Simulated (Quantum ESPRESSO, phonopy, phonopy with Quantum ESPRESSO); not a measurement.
# CaSe (Fm-3m): a volume series of phonon spectra, part 8 of 8

Which modes of CaSe drive its thermal expansion?

Measurements to reproduce:
- heat capacity C_P per formula unit 48.1 J/mol/K near room temperature (given in “High-Throughput Prediction of Finite-Temperature Properties using the Quasi-Harmonic Approximation”, 2016, arXiv:1603.06924)

Quantum ESPRESSO 7.5; DFT LDA, scalar-relativistic, plane waves, GBRV ultrasoft pseudopotentials.

So far. Step 24 (Lattice dynamics at this volume, V/V0 0.97): The time given is that of the 2 pw.x runs on displaced cells behind this step. Step 25 (Self-consistent run, V/V0 1.05): The run ends at a pressure of -2.54 GPa.

The database entry behind the starting cell differs from later determinations by our own check (0.1 to 0.3 % short, probably kX units), so it need not match the best structure at ambient conditions.

## Step 26: Zone-centre response

In a polar crystal the Born charges and ε∞ give the long-range dipole term that a finite supercell misses. They are those of this k-mesh and were not tested on a denser one; where the gap is small they converge slowly, and the LO modes with them.

ph.in

```
phonons
 &inputph
    prefix='x',
    outdir='./tmp',
    fildyn='x.dyn',
    tr2_ph=1.0d-18,
    epsil=.true.,
 /
0.000000000 0.000000000 0.000000000
```

scf.in

```
 &control
    calculation='scf',
    prefix='x',
    outdir='./tmp',
    pseudo_dir='./pseudo',
    tprnfor=.true.,
    tstress=.true.,
 /
 &system
    ibrav=0,
    nat=2,
    ntyp=2,
    ecutwfc=40.0,
    ecutrho=240.0,
    occupations='fixed',
    nbnd=10,
 /
 &electrons
    conv_thr=1.0d-12,
    mixing_beta=0.7,
    electron_maxstep=100,
 /
ATOMIC_SPECIES
 Ca     40.0780  Ca.upf
 Se     78.9710  Se.upf
CELL_PARAMETERS angstrom
     0.000000000    2.943124629    2.943124629
     2.943124629    0.000000000    2.943124629
     2.943124629    2.943124629    0.000000000
ATOMIC_POSITIONS crystal
 Ca     0.000000000   0.000000000   0.000000000
 Se     0.500000000   0.500000000   0.500000000
K_POINTS automatic
 8 8 8 0 0 0
```

Launch:

```console
$ OMP_NUM_THREADS=1 mpirun -n 8 ph.x -nk 8 -in ph.in > ph.out
```

Log:

```text
[banner, memory and clock lines left out]
Program PHONON v.7.5

     ./tmp/x.save/

     IMPORTANT: XC functional enforced from input :
     Exchange-correlation= PZ
                           (   1   1   0   0   0   0   0)
     Any further DFT definition will be discarded
     Please, verify this is what you really want

     G-vector sticks info

     Reading collected, re-writing distributed wavefunctions in ./tmp/

     Number and degeneracy of irreps per q-point
       N         xq(1)         xq(2)         xq(3)   N irreps
[...]
freq (    1) =      -0.264737 [THz] =      -8.830664 [cm-1]
     freq (    2) =      -0.264737 [THz] =      -8.830664 [cm-1]
     freq (    3) =      -0.264737 [THz] =      -8.830664 [cm-1]
     freq (    4) =       5.156688 [THz] =     172.008595 [cm-1]
     freq (    5) =       5.156688 [THz] =     172.008595 [cm-1]
     freq (    6) =       5.156688 [THz] =     172.008595 [cm-1]
 **************************************************************************

     Mode symmetry, O_h (m-3m)  point group:

     freq (   1-   3) =         -8.8  [cm-1]   --> T_1u G_15  G_4- I
     freq (   4-   6) =        172.0  [cm-1]   --> T_1u G_15  G_4- I
```

Run time: 39 s. Hardware: 8 MPI ranks of Arm Neoverse V1, shared host; 5.1 min of CPU time.

The Born charges sum to zero within 0.0071 e; the rest is removed before use. Acoustic frequencies in this log differ from zero by the error of the sum rule, which ph.x does not impose.

## Step 27: Forces on a displaced cell

One atom (for the harmonic constants) or a pair of atoms (for the cubic ones) is moved by a few hundredths of an ångström; the forces on all atoms give a column of force constants. The threshold is tight because the forces are small.

System of this step: CaSe. It takes space group Imm2 (No. 44, orthorhombic). Conventional cell: a = 8.324 Å, b = 11.772 Å, c = 8.324 Å, α = 90.00°, β = 90.00°, γ = 90.00°. Nearest to Ca lie 6 Se at 2.93 to 2.96 Å. Ca has 6 Se at 2.94 Å nearest. Nearest to Ca lie 6 Se at 2.94 Å. Nearest to Se lie 6 Ca at 2.94 Å. Farther neighbours and most contacts between anions are not listed.

disp-00001.in

```
 &control
    calculation='scf',
    prefix='x',
    outdir='./tmp',
    pseudo_dir='./pseudo',
    tprnfor=.true.,
    disk_io='none',
 /
 &system
    ibrav=0,
    nat=16,
    ntyp=2,
    ecutwfc=40.0,
    ecutrho=240.0,
    occupations='fixed',
    nbnd=66,
 /
 &electrons
    conv_thr=1.0d-11,
    mixing_beta=0.7,
    electron_maxstep=100,
 /
ATOMIC_SPECIES
 Ca     40.0780  Ca.upf
 Se     78.9710  Se.upf
CELL_PARAMETERS angstrom
     0.000000000    5.886249259    5.886249259
     5.886249259    0.000000000    5.886249259
     5.886249259    5.886249259    0.000000000
ATOMIC_POSITIONS crystal
 Ca     0.002402572   0.000000000   0.000000000
 Ca     0.500000000   0.000000000   0.000000000
 Ca     0.000000000   0.500000000   0.000000000
 Ca     0.500000000   0.500000000   0.000000000
 Ca     0.000000000   0.000000000   0.500000000
 Ca     0.500000000   0.000000000   0.500000000
 Ca     0.000000000   0.500000000   0.500000000
 Ca     0.500000000   0.500000000   0.500000000
 Se     0.250000000   0.250000000   0.250000000
 Se     0.750000000   0.250000000   0.250000000
 Se     0.250000000   0.750000000   0.250000000
 Se     0.750000000   0.750000000   0.250000000
 Se     0.250000000   0.250000000   0.750000000
 Se     0.750000000   0.250000000   0.750000000
 Se     0.250000000   0.750000000   0.750000000
 Se     0.750000000   0.750000000   0.750000000
K_POINTS automatic
 3 3 3 0 0 0
```

Launch:

```console
$ OMP_NUM_THREADS=1 mpirun -n 4 pw.x -nk 4 -in disp-00001.in > disp-00001.out
```

Log:

```text
[banner, memory and clock lines left out]
Program PWSCF v.7.5

     Message from routine setup:
     using ibrav=0 with symmetry is DISCOURAGED, use correct ibrav instead

     G-vector sticks info

     bravais-lattice index     =            0
     lattice parameter (alat)  =      15.7309  a.u.
     unit-cell volume          =    2752.5964 (a.u.)^3
     number of atoms/cell      =           16
     number of atomic types    =            2
     number of electrons       =       128.00
[...]
atom    1 type  1   force =     0.00000000   -0.00242658   -0.00242658
     atom    2 type  1   force =     0.00000000    0.00065494    0.00065494
     atom    3 type  1   force =     0.00054338   -0.00001502    0.00011138
[...]
atom   15 type  2   force =     0.00000452    0.00008399    0.00008399
     atom   16 type  2   force =     0.00000007    0.00000432    0.00000432

     Total force =     0.004026     Total SCF correction =     0.000005
     Message from routine punch:
     Nothing written, as per user request (disk_io='none')
[key lines of the parts left out:]
!    total energy              =    -947.23899531 Ry
convergence has been achieved in  13 iterations
```

Wall time 100 s (4 MPI ranks); 6.6 min of CPU time.

## Step 28: Phonons, V/V0 1.05

This step: DFT LDA, scalar-relativistic, plane waves, GBRV ultrasoft pseudopotentials (phonopy with Quantum ESPRESSO 4.10.0 / 7.5).

Wall time 100 s (8 threads); 13 min of CPU time.

Phonopy, LO-TO term from ph.x's tensors. Phonon branches along the path, in cm⁻¹:

| point | branch 1 | branch 2 | branch 3 | branch 4 | branch 5 | branch 6 |
| --- | --- | --- | --- | --- | --- | --- |
| Γ | 0 | 0 | 0 | 172 | 172 | 253 |
| halfway | 68 | 68 | 126 | 180 | 180 | 211 |
| X | 83 | 83 | 122 | 176 | 176 | 187 |
| halfway | 86 | 96 | 120 | 174 | 181 | 188 |
| U | 94 | 115 | 120 | 164 | 190 | 192 |
| jump to K | 94 | 115 | 120 | 164 | 190 | 192 |
| halfway | 78 | 97 | 122 | 145 | 185 | 237 |
| Γ | 0 | 0 | 0 | 172 | 172 | 253 |
| halfway | 77 | 77 | 108 | 163 | 163 | 251 |
| L | 116 | 116 | 147 | 147 | 153 | 249 |
| halfway | 108 | 110 | 136 | 156 | 172 | 222 |
| W | 107 | 107 | 122 | 168 | 187 | 187 |
| halfway | 92 | 102 | 118 | 174 | 181 | 188 |
| X | 83 | 83 | 122 | 176 | 176 | 187 |

The phonon branches as a text plot (rows in cm⁻¹):

```
    248 |**                      *******************
    237 |  **                   *                   **
    227 |    *                **                      *
    216 |     **            **
    206 |                  *                           *
    195 |       **        ****                          **
    185 |     *************   *****                     *********
    174 |*****    *******          ********           **    *****
    164 |                **        **      ****     ** *****
    153 |                  *     **            ********
    142 |       ***         *****              * *****
    132 |          **      *  **             **       **
    121 |     **     ******     *                *      **** ****
    111 |                *******            *   * ***********
    100 |    *         **  ***  ***            *           ****
     90 |             *****   **           * **              ****
     79 |       *******         ***         *                   *
     69 |  ** **                   **
     58 |    *                   **      ***
     47 |                          **
     37 | ***                        *   **
     26 | *                          *  *
     16 |                               *
      5 |*                            **
         Γ           X  U|K            Γ         L        W     X
```

No mode is imaginary beyond numerical noise along the path. The highest zone-centre mode (no LO–TO term) moved by -10.1 % for a volume change of +5.0 %.

The time given is that of the 2 pw.x runs on displaced cells behind this step.

## Step 29: Mode Grüneisen parameters

This step: DFT LDA, scalar-relativistic, plane waves, GBRV ultrasoft pseudopotentials (phonopy 4.10.0).

This step gave:

- share of modes with a negative Grüneisen parameter: 0.002

Mean Grüneisen, by row:

| T (K) | heat-capacity-weighted mean | root mean square |
| --- | --- | --- |
| 50 | 1.149 | 1.333 |
| 100 | 1.36 | 1.517 |
| 200 | 1.426 | 1.57 |
| 300 | 1.438 | 1.579 |
| 500 | 1.445 | 1.584 |
| 800 | 1.447 | 1.585 |

The mean mode Grueneisen parameter by wavenumber:

| wavenumber (cm⁻¹) | mean mode Grueneisen parameter |
| --- | --- |
| 4 | - |
| 13 | - |
| 22 | 0.185 |
| 31 | 1.66 |
| 40 | 0.657 |
| 49 | 1.15 |
| 58 | 0.643 |
| 67 | 0.67 |
| 76 | 0.918 |
| 85 | 0.531 |
| 94 | 0.742 |
| 102 | 0.856 |
| 111 | 1.01 |
| 120 | 1.17 |
| 129 | 1.19 |
| 138 | 1.21 |
| 147 | 1.32 |
| 156 | 1.62 |
| 165 | 2.13 |
| 174 | 2.14 |
| 183 | 2.11 |
| 192 | 2.1 |
| 201 | 2.1 |
| 210 | 2.08 |
| 218 | 1.8 |
| 227 | 1.49 |
| 236 | 1.3 |
| 245 | 1.18 |
| 254 | 1.15 |
| 263 | 1.11 |

Volume series, by row:

| V/V0 | V (Å³/atom) | pressure (GPa) | E - E0 (meV/atom) | gap (eV) | zero-point energy (meV/atom) | lowest on the path (cm⁻¹) | highest at Gamma without the LO-TO term (cm⁻¹) |
| --- | --- | --- | --- | --- | --- | --- | --- |
| 0.97 | 23.55 | 1.86 | 4.277 | 1.616 | 30.68 | 0 | 203.6 |
| 0.985 | 23.92 | 0.892 | 1.088 | 1.662 | 29.98 | 0 | 197.5 |
| 1 | 24.28 | -0.005 | 0 | 1.706 | 29.28 | 0 | 191.4 |
| 1.015 | 24.64 | -0.834 | 0.834 | 1.747 | 28.6 | 0 | 185.5 |
| 1.03 | 25.01 | -1.602 | 3.545 | 1.787 | 27.93 | 0 | 179.7 |
| 1.05 | 25.49 | -2.538 | 9.728 | 1.836 | 27.07 | 0 | 172.1 |

The optical frequency at Gamma without the LO-TO term, mode 4 by V/V0:

| V/V0 | optical frequency at Gamma without the LO-TO term, mode 4 (cm⁻¹) |
| --- | --- |
| 0.9700 | 204 |
| 0.9850 | 197 |
| 1.0000 | 191 |
| 1.0150 | 186 |
| 1.0300 | 180 |
| 1.0500 | 172 |

Grüneisen at points, by row:

| point | branch | frequency (cm⁻¹) | mode Grüneisen parameter |
| --- | --- | --- | --- |
| Γ | 4 | 191.4 | 2.08 |
| Γ | 6 | 267.4 | 1.11 |
| X | 1 | 83.3 | -0.01 |
| X | 3 | 122.7 | -0.01 |
| X | 4 | 197.9 | 2.22 |
| X | 6 | 210.2 | 2.32 |
| U | 1 | 98.6 | 1.01 |
| U | 2 | 115.3 | 0.05 |
| U | 3 | 125.6 | 0.87 |
| U | 4 | 184.6 | 2.25 |
| U | 5 | 209.6 | 1.81 |
| U | 6 | 211.9 | 2.19 |
| K | 1 | 98.6 | 1.01 |
| K | 2 | 115.3 | 0.05 |
| K | 3 | 125.6 | 0.87 |
| K | 4 | 184.6 | 2.25 |
| K | 5 | 209.6 | 1.81 |
| K | 6 | 211.9 | 2.19 |
| L | 1 | 127.3 | 1.8 |
| L | 3 | 161.9 | 1.19 |
| L | 4 | 163.5 | 2.07 |
| L | 6 | 262.3 | 1.09 |
| W | 1 | 107.4 | 0.05 |
| W | 3 | 131.9 | 1.59 |
| W | 4 | 183.9 | 1.79 |
| W | 5 | 209.2 | 2.17 |

## Step 30: Free-energy fit

Numbers from this step:

* volume expansion coefficient at 300 K: 43.55 1e-6/K
* isothermal bulk modulus at 300 K: 54.03 GPa
* C_P at 300 K: 24.21 J/mol-atom/K
* Grüneisen parameter at 300 K: 1.471

Table of energy (each curve on its own zero) by volume; values in meV/atom:

| volume (Å³/atom) | static | F at 0 K | F at 300 K | F at 900 K |
| --- | --- | --- | --- | --- |
| 23.551 | 4.28 | 6.03 | 8.82 | 17.2 |
| 23.915 | 1.09 | 2.14 | 3.87 | 9.04 |
| 24.279 | 0 | 0.36 | 1 | 2.89 |
| 24.643 | 0.83 | 0.51 | 0.05 | -1.38 |
| 25.008 | 3.55 | 2.56 | 0.97 | -3.81 |
| 25.493 | 9.73 | 7.87 | 4.75 | -4.51 |

Phonopy-qha, vinet fit of F(V) at each temperature; no electronic free energy. Qha vinet, by row:

| T (K) | fitted volume (Å³/atom) | alpha_V (1e-6/K) | B_T (GPa) | C_P (J/mol-atom/K) | Grueneisen |
| --- | --- | --- | --- | --- | --- |
| 100 | 24.45 | 27.35 | 56.01 | 16.61 | 1.358 |
| 150 | 24.49 | 35.74 | 55.54 | 20.75 | 1.423 |
| 200 | 24.54 | 39.75 | 55.04 | 22.61 | 1.448 |
| 250 | 24.59 | 42.04 | 54.53 | 23.61 | 1.462 |
| 300 | 24.64 | 43.55 | 54.03 | 24.21 | 1.471 |
| 350 | 24.7 | 44.67 | 53.52 | 24.63 | 1.478 |
| 400 | 24.75 | 45.59 | 53.01 | 24.93 | 1.485 |
| 450 | 24.81 | 46.38 | 52.5 | 25.18 | 1.491 |
| 500 | 24.87 | 47.1 | 52 | 25.38 | 1.496 |
| 550 | 24.93 | 47.77 | 51.5 | 25.56 | 1.502 |
| 600 | 24.99 | 48.41 | 50.99 | 25.73 | 1.507 |
| 650 | 25.05 | 49.03 | 50.49 | 25.89 | 1.513 |
| 700 | 25.11 | 49.65 | 49.99 | 26.04 | 1.518 |
| 750 | 25.17 | 50.25 | 49.49 | 26.18 | 1.523 |
| 800 | 25.24 | 50.85 | 49 | 26.32 | 1.528 |

Table of volume expansion coefficient, phonopy-qha, Vinet by temperature:

| temperature (K) | volume expansion coefficient, phonopy-qha, Vinet (1e-6/K) |
| --- | --- |
| 75 | 19.9 |
| 100 | 27.4 |
| 125 | 32.4 |
| 150 | 35.7 |
| 175 | 38.1 |
| 200 | 39.8 |
| 225 | 41.0 |
| 250 | 42.0 |
| 275 | 42.9 |
| 300 | 43.5 |
| 325 | 44.1 |
| 350 | 44.7 |
| 375 | 45.1 |
| 400 | 45.6 |
| 425 | 46 |
| 450 | 46.4 |
| 475 | 46.8 |
| 500 | 47.1 |
| 525 | 47.4 |
| 550 | 47.8 |
| 575 | 48.1 |
| 600 | 48.4 |
| 625 | 48.7 |
| 650 | 49.0 |
| 675 | 49.3 |
| 700 | 49.6 |
| 725 | 50.0 |
| 750 | 50.2 |
| 775 | 50.5 |
| 800 | 50.9 |

The fit gives a volume expansion of 43.5 × 10⁻⁶/K at 300 K.

## Step 31: Outcome

```yaml
volume_expansion_coefficient_at_300_k: 43.55 1e-6/K
isothermal_bulk_modulus_at_300_k: 54.03 GPa
c_p_at_300_k: 24.21 J/mol-atom/K
grueneisen_parameter_at_300_k: 1.471
mean_mode_grueneisen_parameter_at_300_k: 1.44
```

Near room temperature CaSe expands by 43.5 × 10⁻⁶/K in volume by LDA, with C_P = 24.2 J/(mol K) per mole of atoms and B_T = 54.0 GPa. The q-mesh is coarse, and the expansion can converge slowly with it. The table stops at 800 K because beyond it the fitted volume comes within 1 % of the largest computed cell, where the fit loses its support. C_P at room temperature is 97 % of the classical 3R an atom. A measured heat capacity per formula unit near room temperature is 48.1 J/mol/K (arXiv:1603.06924); the calculated 48.4 J/mol/K differs by +1 %. The heat-capacity-weighted Grüneisen parameter goes from 1.15 at 50 K to 1.45 at 800 K. Weighting γ by the density of states and each mode's heat capacity at 300 K, modes below 90 cm⁻¹ give about 5 % of the sum of γC that drives the expansion, those up to 180 cm⁻¹ 47 % and the rest 48 %. Among the labelled points γ is largest for branch 6 at X (210 cm⁻¹, 2.3) and most negative for branch 1 at X (83.3 cm⁻¹, -0.01). The supercell is small: only its own wavevectors are exact, and branches between them are interpolated and can be misplaced.

[Logs are printed without paths, hosts, clocks, repeated set-up lines and the standing remarks that a program may print on its own settings, such as how far it seeks lower states.]

[Hosts, paths, dates, database ids (printed as entryN), source tags and the programs' standing remarks are cut or masked in the printed files.]

[A step with changed settings may run another functional than the one named; its input shows which.]

[Of the runs on displaced cells, only some may be shown.]
